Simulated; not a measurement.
Entries from a set of simulations; values are calculated unless marked as measured.

### Effective band structure of NaGdSe2

It takes space group R-3m (No. 166, trigonal). Conventional cell: a = 4.171 Å, b = 4.171 Å, c = 20.737 Å, α = 90.00°, β = 90.00°, γ = 120.00°. Nearest to Gd lie 6 Se at 2.90 Å. Se has 3 Gd at 2.90 Å and 3 Na at 3.03 Å nearest. Nearest to Na lie 6 Se at 3.03 Å. Farther neighbours and most contacts between anions are not listed.

```yaml
method: DFT, LDA+U, plane-wave PAW, default files, scalar-relativistic
program: unnamed code
settings_of_one_run: cutoff 420 eV, 8×8×8 k-mesh, Fermi-Dirac occupations, smearing width 0.02 eV, collinear spin, photon energies (21.2, 40.8, 1486.7, 8047.8) eV, gaussian fwhm 0.35 eV, lorentzian fwhm at zero 0.05 eV, lorentzian slope 0.03 eV per eV, sample temperature 300 K, light unpolarised, analyser angle 90 deg from the beam (unpolarised) or the polarisation (linear), emission gaussian fwhm 0.8 eV, DOS k mesh 10×10×10, DOS method tetrahedron, spectral half width 0.2 eV, supercell matrix ([-1, 2, 0], [0, 2, -1], [-1, 2, -1]), paw, starting moments 7 0 0 0 μB
cost: 2 runs, 20 s in all on 4 threads of Intel Xeon Platinum 8559C (Emerald Rapids), shared host (the runs of this entry)
notes: The run is spin-polarised, with a total moment of 7.00 μB a cell (absolute 7.20). Band theory can’t give the multiplets or the screened and unscreened peaks that open f shells show in photoemission, so the f part is a rough guide. Spin–orbit coupling is left out, which matters for the heavy atoms here. Semilocal Kohn–Sham gaps are too small.
least_gap_of_the_main_run_on_its_meshes_and_path: 1.43 eV
valence_top_among_the_solved_points: 0.00 eV, weight 0.96 at (0.00, 0.00, 0.00) of the small cell's zone
conduction_bottom_among_the_solved_points: 1.43 eV, weight 0.72 at (0.50, 0.00, 0.50) of the small cell's zone
weight_of_the_stored_levels_near_the_edges_6_ev_each_way_at_most_held_by_levels_of_under_half_a_state: 25 %, in 11.2 levels a point
strongest_listed_peak_within_13_ev_of_the_zero_at_1486p7_ev: 7.4 eV binding, mostly Gd 4f
strongest_listed_peak_within_13_ev_of_the_zero_at_21p2_ev: 1.6 eV binding, mostly Se 4p
gd_4f_centre_of_the_filled_part: -7.39 eV (7.0 states an atom)
```

In NaGdSe2, 30 % of the unfolded weight of the stored levels near the edges (6 eV each way at most) lies in levels of weight 0.8 or more, which follow one band of the small cell, and 25 % in levels under 0.5 (counting the strongest levels, 40 or so a point); close or degenerate levels can share a band's weight without a visible splitting, and the cell has a gap of 1.43 eV. At 21.2 eV the valence spectrum has its highest listed peaks within 9.85 eV at 1.6 eV (Se 4p) and 2.5 eV (Se 4p).

[Logs are printed without paths, hosts, clocks, repeated set-up lines and the standing remarks that a program may print on its own settings, such as how far it seeks lower states.]

[Hosts, paths, dates, database ids (printed as entryN), source tags and the programs' standing remarks are cut or masked in the printed files.]

[Maps of the electrostatic potential energy from the program leave out the sawtooth potential of an applied field or a dipole correction, so their vacuum need not be flat; work functions include it.]
